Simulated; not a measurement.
# Magnetic state of EuCuSb from several starts, part 2 of 2

Wanted: the moments of EuCuSb and the energy of each order that was tried.

Plane-wave spin-polarised DFT; first run at PBEsol with U = 4.8 eV on Eu f; each input names its own settings.

So far. Step 2 (Start 1: ferro ++): The run ends ferromagnetic, with moments up to 6.93 μB. Step 3 (Start 2: antiferro +−): The run ends antiferromagnetic, with moments up to 6.94 μB, 0.733 meV an atom above the first run in free energy.

### 6. Run 5 (antiferro q=(0,1/2,1/2) +−+−)

Level of this step: PBEsol with U = 4.8 eV on Eu f; plane-wave spin-polarised DFT, collinear, default PAW files, self-consistent single point.

This order needs a doubled cell of 12 atoms.

Input file input.yaml:

```yaml
crystal:
  lattice:
    - [4.473840072, 0.0, 0.0]
    - [-4.473840072, 7.7489183096, 0.0]
    - [-2.236920036, 3.8744591548, 8.57021048]
  atoms:
    - { symbol: Eu, position: [0.0, 0.0, 0.0], spin: 7.0 }
    - { symbol: Eu, position: [0.0, 0.5, 0.0], spin: -7.0 }
    - { symbol: Eu, position: [0.0, 0.75, 0.5], spin: 7.0 }
    - { symbol: Eu, position: [0.0, 0.25, 0.5], spin: -7.0 }
    - { symbol: Cu, position: [0.33333333, 0.958333335, 0.75] }
    - { symbol: Cu, position: [0.33333333, 0.458333335, 0.75] }
    - { symbol: Cu, position: [0.66666667, 0.041666665, 0.25] }
    - { symbol: Cu, position: [0.66666667, 0.541666665, 0.25] }
    - { symbol: Sb, position: [0.33333333, 0.208333335, 0.25] }
    - { symbol: Sb, position: [0.33333333, 0.708333335, 0.25] }
    - { symbol: Sb, position: [0.66666667, 0.791666665, 0.75] }
    - { symbol: Sb, position: [0.66666667, 0.291666665, 0.75] }
magnetization:
  spin_polarized: true
kpoints:
  mp_grid: { grid: [11, 11, 11] }
hamiltonian:
  xc: pbesol
  hubbard:
    sites: [{ species: Eu, l: f, u_eff: 4.8 }]
    projectors: ortho-atomic
scf:
  occupations: { method: fermi_dirac, width: 0.05 }
checkpoint:
  write: ground.run
  compress: false
  write_wavefunctions: false
  write_every: 100000
```

Started as:

```bash
$ dft run input.yaml --threads 4 --pin off --max-ram 8192MiB --backend cpu --events-out ev --progress --plain --runs-dir out
```

Numbers of over 12 decimals in the logs are rounded to 6 here.

The log of the run:

```text
Engine: dft, aarch64-unknown-linux-gnu
Pseudopotentials: kind: paw
Pseudopotential: Eu, paw, valence charge 17, recommended cutoff 420 eV (normal), Eu.paw
Pseudopotential: Cu, paw, valence charge 19, recommended cutoff 420 eV (normal), Cu.paw
Pseudopotential: Sb, paw, valence charge 15, recommended cutoff 420 eV (normal), Sb.paw
Functional definition: PBEsol
  exchange = pbesol_x
  correlation = pbesol_c
Error: memory limit exceeded: the `cold-start seed` phase needs 8.48 GiB against the run's memory maximum of 8.00 GiB; largest carriers: wavefunctions 5.23 GiB, hubbard atomic tables 2.69 GiB, unmodelled-tail allowance 0.36 GiB, ion tables 0.10 GiB, plane-wave basis 0.08 GiB; a later phase of this entry needs more than this one; wavefunction blocks cannot be spilled: the DFT+U terms tabulate every k-point at once
with nothing else changed it takes a maximum of at least 8.49 GiB, with nothing to spare, and 9.34 GiB leaves up to a tenth: --max-ram 9.34GiB where that set the maximum, else more of the term that did, and with no share typed, where 9.34 GiB is over 0.88 of the host's memory or its container's limit, a share of 0.88 or more that holds the maximum too (--max-ram-frac F), where one does; The budget is ten elevenths of [...]
```

Elapsed: 28 s, on 4 threads of Arm Neoverse V2, shared host; peak memory 3.1 GiB.

The run ended with an error.

The program's message: “Error: memory limit exceeded: the `cold-start seed` phase needs 8.48 GiB against the run's memory maximum of 8.00 GiB; largest carriers: wavefunctions 5.23 GiB, hubbard atomic tables 2.69 GiB, unmodel …”

The program's reason: memory limit exceeded: the `cold-start seed` phase needs 8.48 GiB against the run's memory maximum of 8.00 GiB.

### 7. Order 6, typed as antiferro q=(0,0,1/2) +−+−

This order needs a doubled cell of 12 atoms.

input.yaml, the sections that differ from step 6:

```yaml
crystal:
  lattice:
    - [4.473840072, 0.0, 0.0]
    - [-2.236920036, 3.8744591548, 0.0]
    - [0.0, 0.0, 17.14042096]
  atoms:
    - { symbol: Eu, position: [0.0, 0.0, 0.0], spin: 7.0 }
    - { symbol: Eu, position: [0.0, 0.0, 0.5], spin: -7.0 }
    - { symbol: Eu, position: [0.0, 0.0, 0.25], spin: 7.0 }
    - { symbol: Eu, position: [0.0, 0.0, 0.75], spin: -7.0 }
    - { symbol: Cu, position: [0.33333333, 0.66666667, 0.375] }
    - { symbol: Cu, position: [0.33333333, 0.66666667, 0.875] }
    - { symbol: Cu, position: [0.66666667, 0.33333333, 0.125] }
    - { symbol: Cu, position: [0.66666667, 0.33333333, 0.625] }
    - { symbol: Sb, position: [0.33333333, 0.66666667, 0.125] }
    - { symbol: Sb, position: [0.33333333, 0.66666667, 0.625] }
    - { symbol: Sb, position: [0.66666667, 0.33333333, 0.375] }
    - { symbol: Sb, position: [0.66666667, 0.33333333, 0.875] }
kpoints:
  mp_grid: { grid: [12, 12, 3] }
# magnetization, hamiltonian, scf, checkpoint: as in step 6
```

The log of the run:

```text
Engine: dft, aarch64-unknown-linux-gnu
Pseudopotentials: kind: paw
Pseudopotential: Eu, paw, valence charge 17, recommended cutoff 420 eV (normal), Eu.paw
Pseudopotential: Cu, paw, valence charge 19, recommended cutoff 420 eV (normal), Cu.paw
Pseudopotential: Sb, paw, valence charge 15, recommended cutoff 420 eV (normal), Sb.paw
Functional definition: PBEsol
  exchange = pbesol_x
  correlation = pbesol_c
Crystal: 12 atoms, lattice volume = 297.107 Å³
Basis set: ecut = 420 eV, 5847 PW (Γ)
[...]
SCF iter   6: F=—  HF=-86652.720371 eV  |F-HF|=—  |Δ(HF+E_count)|=   6.00e-6  Δρ=3.78e-5 (↑3.78e-5 ↓3.49e-5)  dr2=1.78e-5  dr2_m=1.83e-7  M=-0.000 μB ∫|m|=28.671 μB  β_m=0.74  ethr=2.40e-8  ⟨swp⟩=2.0  Hψ=17509  notcnv=0
SCF iter   7: F=—  HF=-86652.720372 eV  |F-HF|=—  |Δ(HF+E_count)|=   1.70e-6  Δρ=4.74e-5 (↑4.74e-5 ↓4.66e-5)  dr2=1.68e-5  dr2_m=1.17e-8  M=-0.000 μB ∫|m|=28.671 μB  β_m=0.50  ethr=8.71e-9  ⟨swp⟩=2.0  Hψ=18279  notcnv=0
Error: SIGTERM received: cancelled by the caller after 7 completed SCF iterations
```

Wall time 4.9 min (4 threads); peak memory 3.3 GiB.

The run was cut off at its time limit.

The program's message: “Error: SIGTERM received: cancelled by the caller after 7 completed SCF iterations”

### 8. Ranking

Lowest of the starts tried; no proof of the ground state. Ranking, by row:

| typed order | final state | order kept | energy over the lowest (meV an atom) | energy (meV a magnetic atom) | largest moment (μB) | net moment (μB a cell) | atoms |
| --- | --- | --- | --- | --- | --- | --- | --- |
| ferro ++ | ferromagnetic | yes | 0 | 0 | 6.928 | 14.04 | 6 |
| antiferro +- | antiferromagnetic | yes | 0.733 | 2.198 | 6.938 | 0 | 6 |

### 9. What came out

```
lowest state found                : ferromagnetic (typed ferro ++)
largest site moment in that state : 6.93 μB
net moment a cell in that state   : 14.0 μB
next state                        : antiferromagnetic, 2.20 meV a magnetic atom higher
```

In words: Of the runs that finished, the ferromagnetic state from the start «ferro ++» lies lowest, with moments up to 6.93 μB, 2.2 meV a magnetic atom below the next, an antiferromagnetic state. The moments on Eu change by no more than 1 % between the orders, so they keep their size. Not in the ranking, since the run did not finish: «antiferro q=(0,1/2,0) +−−+», «antiferro q=(0,1/2,0) +−+−», «antiferro q=(0,1/2,1/2) +−+−» and «antiferro q=(0,0,1/2) +−+−».

**Limits.** Only free energies at a smearing of 0.05 eV are compared; with states at the Fermi level the differences shift at zero width. Only the starts of this study were tried, which is no proof of the ground state: further patterns and wavevectors are not in the ranking. The cell is a computed entry of a database, at its computed volume; whether it is the phase that this substance takes at low temperature was not checked, so the results belong to this structure alone. The 4f shell is half filled, so it carries no orbital moment to first order.

[Logs and program files are shortened in this print: banners, set-up blocks, solver, clock and traceback lines can be left out without a mark of their own.]

[Logs are printed without paths, hosts, clocks, repeated set-up lines and the standing remarks that a program may print on its own settings, such as how far it seeks lower states.]

[Hosts, paths, dates, database ids (printed as entryN), source tags and the programs' standing remarks are cut or masked in the printed files.]

[Where a cell is said to come from a database of computed structures, the database is the Materials Project.]
